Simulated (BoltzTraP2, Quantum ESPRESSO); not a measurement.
# Carriers in ZnO (zincite), part 2 of 4

Wanted: the gap, valleys, effective masses and constant-relaxation-time transport of ZnO (zincite).

Quantum ESPRESSO 7.5; DFT PBE, scalar-relativistic, plane waves, PseudoDojo norm-conserving pseudopotentials.

So far, gap on the ground-state mesh (eV): step 2 (a first look on a coarse mesh) 0.871.

### Step 3. Ground state

The self-consistent density of the unstrained cell, on which its band runs build.

scf.in reads:

```
&control
   calculation = 'scf'
   prefix = 'x'
   outdir = './tmp'
   pseudo_dir = './pseudo'
   tprnfor = .true.
   tstress = .true.
/
&system
   ibrav = 0
   nat = 4
   ntyp = 2
   ecutwfc = 84.0
   occupations = 'fixed'
   nbnd = 28
/
&electrons
   conv_thr = 1.0d-12
   mixing_beta = 0.7
   electron_maxstep = 100
/
ATOMIC_SPECIES
 Zn     65.3800  Zn.upf
 O      15.9990  O.upf
CELL_PARAMETERS angstrom
     3.249308000    0.000000000    0.000000000
    -1.624654000    2.813983000    0.000000000
     0.000000000    0.000000000    5.205709000
ATOMIC_POSITIONS crystal
 Zn     0.333333000   0.666667000   0.500000000
 Zn     0.666667000   0.333333000   0.000000000
 O      0.666667000   0.333333000   0.379010000
 O      0.333333000   0.666667000   0.879010000
K_POINTS automatic
 9 9 6 0 0 0
```

On the command line:

```console
OMP_NUM_THREADS=1 mpirun -n 8 pw.x -nk 8 -in scf.in > scf.out
```

The log of the run:

```text
[banner, memory and clock lines left out]
Program PWSCF v.7.5

     Message from routine setup:
     using ibrav=0 with symmetry is DISCOURAGED, use correct ibrav instead

     G-vector sticks info

     bravais-lattice index     =            0
     lattice parameter (alat)  =       6.1403  a.u.
     unit-cell volume          =     321.2098 (a.u.)^3
     number of atoms/cell      =            4
     number of atomic types    =            2
     number of electrons       =        52.00
     number of Kohn-Sham states=           28
     kinetic-energy cutoff     =      84.0000  Ry
     charge density cutoff     =     336.0000  Ry
     scf convergence threshold =      1.0E-12
     mixing beta               =       0.7000
     number of iterations used =            8  plain     mixing
     Exchange-correlation= PBE
                           (   1   4   3   4   0   0   0)

     celldm(1)=   6.140302  celldm(2)=   0.000000  celldm(3)=   0.000000
     celldm(4)=   0.000000  celldm(5)=   0.000000  celldm(6)=   0.000000

     crystal axes: (cart. coord. in units of alat)
               a(1) = (   1.000000   0.000000   0.000000 )
               a(2) = (  -0.500000   0.866025   0.000000 )
               a(3) = (   0.000000   0.000000   1.602098 )

     reciprocal axes: (cart. coord. in units 2 pi/alat)
               b(1) = (  1.000000  0.577350 -0.000000 )
               b(2) = (  0.000000  1.154701  0.000000 )
               b(3) = (  0.000000 -0.000000  0.624182 )

     PseudoPot. # 1 for Zn read from file:
     ./pseudo/Zn.upf
     Pseudo is Norm-conserving + core correction, Zval = 20.0
     Using radial grid of 1326 points,  6 beta functions with:
                l(1) =   0
                l(2) =   0
                l(3) =   1
                l(4) =   1
                l(5) =   2
                l(6) =   2

     PseudoPot. # 2 for O  read from file:
     ./pseudo/O.upf
     Pseudo is Norm-conserving + core correction, Zval =  6.0
     Using radial grid of  936 points,  5 beta functions with:
                l(1) =   0
                l(2) =   0
                l(3) =   1
                l(4) =   1
                l(5) =   2

     atomic species   valence    mass     pseudopotential
     Zn               20.00    65.38000     Zn( 1.00)
     O                 6.00    15.99900     O ( 1.00)

     12 Sym. Ops. (no inversion) found ( 6 have fractional translation)

   Cartesian axes

     site n.     atom                  positions (alat units)
         1        Zn     tau(   1) = (  -0.0000005   0.5773505   0.8010489  )
         2        Zn     tau(   2) = (   0.5000005   0.2886748   0.0000000  )
         3        O      tau(   3) = (   0.5000005   0.2886748   0.6072111  )
         4        O      tau(   4) = (  -0.0000005   0.5773505   1.4082599  )

     number of k points=    48
                       cart. coord. in units 2pi/alat
        k(    1) = (   0.0000000   0.0000000   0.0000000), wk =   0.0041152
        k(    2) = (   0.0000000   0.0000000   0.1040303), wk =   0.0082305
        k(    3) = (   0.0000000   0.0000000   0.2080605), wk =   0.0082305
        k(    4) = (   0.0000000   0.0000000  -0.3120908), wk =   0.0041152
        k(    5) = (   0.0000000   0.1283001   0.0000000), wk =   0.0246914
        k(    6) = (   0.0000000   0.1283001   0.1040303), wk =   0.0493827
        k(    7) = (   0.0000000   0.1283001   0.2080605), wk =   0.0493827
        k(    8) = (   0.0000000   0.1283001  -0.3120908), wk =   0.0246914
        k(    9) = (   0.0000000   0.2566001   0.0000000), wk =   0.0246914
        k(   10) = (   0.0000000   0.2566001   0.1040303), wk =   0.0493827
        k(   11) = (   0.0000000   0.2566001   0.2080605), wk =   0.0493827
        k(   12) = (   0.0000000   0.2566001  -0.3120908), wk =   0.0246914
        k(   13) = (   0.0000000   0.3849002   0.0000000), wk =   0.0246914
        k(   14) = (   0.0000000   0.3849002   0.1040303), wk =   0.0493827
        k(   15) = (   0.0000000   0.3849002   0.2080605), wk =   0.0493827
        k(   16) = (   0.0000000   0.3849002  -0.3120908), wk =   0.0246914
[...]
k(   41) = (   0.2222222   0.5132003   0.0000000), wk =   0.0493827
        k(   42) = (   0.2222222   0.5132003   0.1040303), wk =   0.0987654
        k(   43) = (   0.2222222   0.5132003   0.2080605), wk =   0.0987654
        k(   44) = (   0.2222222   0.5132003  -0.3120908), wk =   0.0493827
        k(   45) = (   0.3333333   0.5773503   0.0000000), wk =   0.0082305
        k(   46) = (   0.3333333   0.5773503   0.1040303), wk =   0.0164609
        k(   47) = (   0.3333333   0.5773503   0.2080605), wk =   0.0164609
        k(   48) = (   0.3333333   0.5773503  -0.3120908), wk =   0.0082305

     Dense  grid:    33327 G-vectors     FFT dimensions: (  36,  36,  60)

     Initial potential from superposition of free atoms

     starting charge      51.9997, renormalised to      52.0000
     Starting wfcs are   28 randomized atomic wfcs

     per-process dynamical memory:    34.1 Mb

     Self-consistent Calculation

     iteration #  1     ecut=    84.00 Ry     beta= 0.70
     Davidson diagonalization with overlap
     ethr =  1.00E-02,  avg # of iterations =  3.1

     total energy              =    -901.96800942 Ry
     estimated scf accuracy    <       0.89498711 Ry

     iteration #  2     ecut=    84.00 Ry     beta= 0.70
     Davidson diagonalization with overlap
     ethr =  1.72E-03,  avg # of iterations =  3.4

     total energy              =    -902.17145853 Ry
     estimated scf accuracy    <       1.34594203 Ry

     iteration #  3     ecut=    84.00 Ry     beta= 0.70
     Davidson diagonalization with overlap
     ethr =  1.72E-03,  avg # of iterations =  2.0

     total energy              =    -902.41429960 Ry
     estimated scf accuracy    <       0.00496385 Ry

     iteration #  4     ecut=    84.00 Ry     beta= 0.70
     Davidson diagonalization with overlap
     ethr =  9.55E-06,  avg # of iterations =  4.7

     total energy              =    -902.41731069 Ry
     estimated scf accuracy    <       0.00589331 Ry

     iteration #  5     ecut=    84.00 Ry     beta= 0.70
     Davidson diagonalization with overlap
     ethr =  9.55E-06,  avg # of iterations =  2.0

     total energy              =    -902.41738760 Ry
     estimated scf accuracy    <       0.00069063 Ry

     iteration #  6     ecut=    84.00 Ry     beta= 0.70
     Davidson diagonalization with overlap
     ethr =  1.33E-06,  avg # of iterations =  2.4

     total energy              =    -902.41763170 Ry
     estimated scf accuracy    <       0.00021359 Ry

[...]
-8.1242  -7.7577   3.8203   3.8634   4.0116   4.0116   4.1079   4.1079
     5.1894   5.1894   5.2968   5.2968   6.6465   8.2764   9.0869   9.0869
     9.4886   9.4886  12.1926  14.1064

          k = 0.0000 0.0000-0.3121 (  4144 PWs)   bands (ev):

  -113.7599-113.7598 -67.9490 -67.9489 -67.9467 -67.9467 -67.9466 -67.9466
    -7.9435  -7.9434   3.7842   3.7842   4.0533   4.0533   4.0533   4.0533
     5.2486   5.2486   5.2486   5.2486   7.4602   7.4602   9.2890   9.2891
     9.2891   9.2891  13.2106  13.2106

          k = 0.0000 0.1283 0.0000 (  4133 PWs)   bands (ev):

  -113.7600-113.7598 -67.9504 -67.9474 -67.9472 -67.9470 -67.9466 -67.9464
    -8.2329  -7.5377   3.9104   4.0200   4.0623   4.1562   4.2319   4.2354
     5.0928   5.1169   5.3381   5.3888   5.5973   8.4448   8.7201   9.0040
     9.5342   9.5995  11.3987  15.4751

          k = 0.0000 0.1283 0.1040 (  4155 PWs)   bands (ev):

  -113.7599-113.7598 -67.9502 -67.9476 -67.9471 -67.9470 -67.9466 -67.9464
    -8.1882  -7.5862   3.8808   4.0042   4.0280   4.0643   4.1973   4.2106
     5.1174   5.1363   5.3284   5.3522   5.9629   8.4954   8.7503   8.7807
     9.4620   9.5423  11.7680  15.2004

          k = 0.0000 0.1283 0.2081 (  4174 PWs)   bands (ev):

  -113.7599-113.7598 -67.9497 -67.9482 -67.9470 -67.9469 -67.9467 -67.9466
    -8.0649  -7.7173   3.7960   3.8167   4.0540   4.0582   4.1444   4.1585
     5.1781   5.1861   5.2977   5.3096   6.6783   8.1422   8.7136   8.9450
     9.2509   9.3847  12.6015  14.5012

          k = 0.0000 0.1283-0.3121 (  4178 PWs)   bands (ev):

  -113.7599-113.7598 -67.9490 -67.9489 -67.9469 -67.9468 -67.9467 -67.9467
    -7.8931  -7.8930   3.7470   3.7470   4.0913   4.0913   4.0999   4.0999
     5.2465   5.2465   5.2493   5.2494   7.4472   7.4472   8.9711   8.9712
     9.1665   9.1666  13.5773  13.5774

          k = 0.0000 0.2566 0.0000 (  4153 PWs)   bands (ev):

  -113.7599-113.7598 -67.9501 -67.9478 -67.9476 -67.9472 -67.9472 -67.9465
[...]
9.2817   9.3708  12.6727  16.5278

          k = 0.0000 0.2566 0.1040 (  4163 PWs)   bands (ev):

  -113.7599-113.7598 -67.9500 -67.9479 -67.9477 -67.9472 -67.9472 -67.9466
[...]
9.2282   9.3025  12.8750  16.1334

          k = 0.0000 0.2566 0.2081 (  4160 PWs)   bands (ev):

  -113.7599-113.7598 -67.9496 -67.9484 -67.9475 -67.9472 -67.9470 -67.9467
[...]
8.9585   9.1143  13.4670  15.2922

          k = 0.0000 0.2566-0.3121 (  4156 PWs)   bands (ev):

  -113.7599-113.7598 -67.9491 -67.9490 -67.9473 -67.9473 -67.9469 -67.9468
[...]
8.8530   8.8530  14.3349  14.3350

          k = 0.0000 0.3849 0.0000 (  4186 PWs)   bands (ev):

  -113.7599-113.7597 -67.9497 -67.9484 -67.9480 -67.9478 -67.9474 -67.9467
[...]
8.8787   9.0916  14.0151  17.2854

          k = 0.0000 0.3849 0.1040 (  4178 PWs)   bands (ev):

  -113.7599-113.7598 -67.9497 -67.9484 -67.9483 -67.9476 -67.9474 -67.9467
[...]
8.9010   9.0117  14.0857  16.7318

          k = 0.0000 0.3849 0.2081 (  4170 PWs)   bands (ev):

  -113.7598-113.7598 -67.9496 -67.9489 -67.9480 -67.9476 -67.9472 -67.9469
[...]
8.7789   8.7916  14.3943  15.8811

          k = 0.0000 0.3849-0.3121 (  4168 PWs)   bands (ev):

  -113.7598-113.7598 -67.9493 -67.9493 -67.9477 -67.9477 -67.9471 -67.9470
[...]
8.4839   8.4840  15.0324  15.0325

          k = 0.0000 0.5132 0.0000 (  4172 PWs)   bands (ev):

[...]
k = 0.0000 0.5132 0.1040 (  4170 PWs)   bands (ev):

[...]
k = 0.0000 0.5132 0.2081 (  4177 PWs)   bands (ev):

[...]
k = 0.0000 0.5132-0.3121 (  4178 PWs)   bands (ev):

[...]
k = 0.1111 0.1925 0.0000 (  4171 PWs)   bands (ev):

[...]
k = 0.1111 0.1925-0.3121 (  4168 PWs)   bands (ev):

[...]
k = 0.1111 0.3208-0.3121 (  4168 PWs)   bands (ev):

[...]
k = 0.1111 0.4491-0.3121 (  4178 PWs)   bands (ev):

[...]
k = 0.1111 0.5774-0.3121 (  4178 PWs)   bands (ev):

[...]
k = 0.2222 0.3849 0.1040 (  4183 PWs)   bands (ev):

[...]
k = 0.2222 0.3849 0.2081 (  4181 PWs)   bands (ev):

[...]
k = 0.2222 0.3849-0.3121 (  4174 PWs)   bands (ev):

[...]
k = 0.2222 0.5132 0.0000 (  4198 PWs)   bands (ev):

  -113.7598-113.7597 -67.9491 -67.9486 -67.9484 -67.9483 -67.9479 -67.9473
[...]
8.1640   8.3501  16.2458  17.4192

          k = 0.2222 0.5132 0.1040 (  4196 PWs)   bands (ev):

  -113.7598-113.7597 -67.9493 -67.9488 -67.9484 -67.9480 -67.9478 -67.9473
[...]
8.1263   8.3963  16.2276  17.2935

          k = 0.2222 0.5132 0.2081 (  4179 PWs)   bands (ev):

  -113.7598-113.7597 -67.9495 -67.9492 -67.9481 -67.9479 -67.9476 -67.9474
[...]
8.0738   8.5444  16.2815  16.9819

          k = 0.2222 0.5132-0.3121 (  4200 PWs)   bands (ev):

  -113.7598-113.7597 -67.9495 -67.9494 -67.9479 -67.9479 -67.9475 -67.9474
[...]
8.4537   8.4538  16.5622  16.5622

          k = 0.3333 0.5774 0.0000 (  4221 PWs)   bands (ev):

  -113.7598-113.7597 -67.9488 -67.9487 -67.9485 -67.9482 -67.9482 -67.9476
    -7.4501  -7.4500   3.9403   4.3305   4.3305   4.7253   4.9591   4.9591
     5.0559   5.1882   5.2429   5.2429   5.9265   6.1643   6.1644   7.7823
     7.7824   7.9939  17.4258  17.4259

          k = 0.3333 0.5774 0.1040 (  4179 PWs)   bands (ev):

  -113.7598-113.7597 -67.9490 -67.9490 -67.9484 -67.9480 -67.9479 -67.9476
    -7.4473  -7.4472   3.9691   4.2367   4.2367   4.6098   4.8450   4.8450
     5.0738   5.1810   5.3968   5.3968   6.1051   6.1161   6.1161   7.8594
     7.9630   7.9631  17.4692  17.4693

          k = 0.3333 0.5774 0.2081 (  4191 PWs)   bands (ev):

  -113.7598-113.7597 -67.9493 -67.9493 -67.9482 -67.9478 -67.9476 -67.9476
    -7.4417  -7.4416   4.0533   4.0533   4.0559   4.3961   4.7592   4.7592
     5.1025   5.1611   5.5756   5.5756   6.0272   6.0273   6.5193   7.5009
     8.3066   8.3067  17.6153  17.6154

          k = 0.3333 0.5774-0.3121 (  4194 PWs)   bands (ev):

  -113.7598-113.7597 -67.9494 -67.9494 -67.9480 -67.9480 -67.9475 -67.9475
    -7.4389  -7.4388   3.9676   3.9676   4.2005   4.2005   4.7363   4.7363
     5.1330   5.1330   5.6517   5.6517   5.9793   5.9793   7.0191   7.0192
     8.4734   8.4735  17.7802  17.7803

     highest occupied, lowest unoccupied level (ev):     9.6852   10.5568

!    total energy              =    -902.41764669 Ry
     estimated scf accuracy    <          5.9E-13 Ry

     The total energy is the sum of the following terms:
     one-electron contribution =    -614.61808715 Ry
     hartree contribution      =     326.44456400 Ry
     xc contribution           =    -106.81797220 Ry
     ewald contribution        =    -507.42615134 Ry

     convergence has been achieved in  13 iterations

     Forces acting on atoms (cartesian axes, Ry/au):

     atom    1 type  1   force =    -0.00000000   -0.00000000   -0.00284791
     atom    2 type  1   force =    -0.00000000    0.00000000   -0.00284791
     atom    3 type  2   force =    -0.00000000   -0.00000000    0.00284791
     atom    4 type  2   force =     0.00000000    0.00000000    0.00284791

     Total force =     0.005696     Total SCF correction =     0.000000

     Computing stress (Cartesian axis) and pressure

          total   stress  (Ry/bohr**3)                   (kbar)     P=       49.50
   0.00031080  -0.00000000  -0.00000000           45.72       -0.00       -0.00
  -0.00000000   0.00031080  -0.00000000           -0.00       45.72       -0.00
  -0.00000000  -0.00000000   0.00038779           -0.00       -0.00       57.05

     XML data file, charge density, pseudopotentials, collected wavefunctions
```

Elapsed: 30 s, on 8 MPI ranks of Arm Neoverse N1, shared host; peak memory 0.09 GiB.

This step gave:

```
free energy                  : -12278.0176 eV
energy per atom              : -3069.5044 eV
pressure                     : 4.950 GPa
gap on the ground-state mesh : 0.8716 eV
```

Force by atom:

```tsv
atom	x (eV/Å)	y (eV/Å)	z (eV/Å)	size
Zn1	0.0000	0.0000	-0.0732	0.0732
Zn2	0.0000	0.0000	-0.0732	0.0732
O3	0.0000	0.0000	0.0732	0.0732
O4	0.0000	0.0000	0.0732	0.0732
```

At this level the gap is 0.87 eV on the k-mesh of the self-consistent run, which can miss the band edges.

(Part 2 of 4 ends here.)

[Launcher and loader lines and one remark on files are left out of these logs.]

[Logs are printed without paths, hosts, clocks, repeated set-up lines and the standing remarks that a program may print on its own settings, such as how far it seeks lower states.]

[Hosts, paths, dates, database ids (printed as entryN), source tags and the programs' standing remarks are cut or masked in the printed files.]
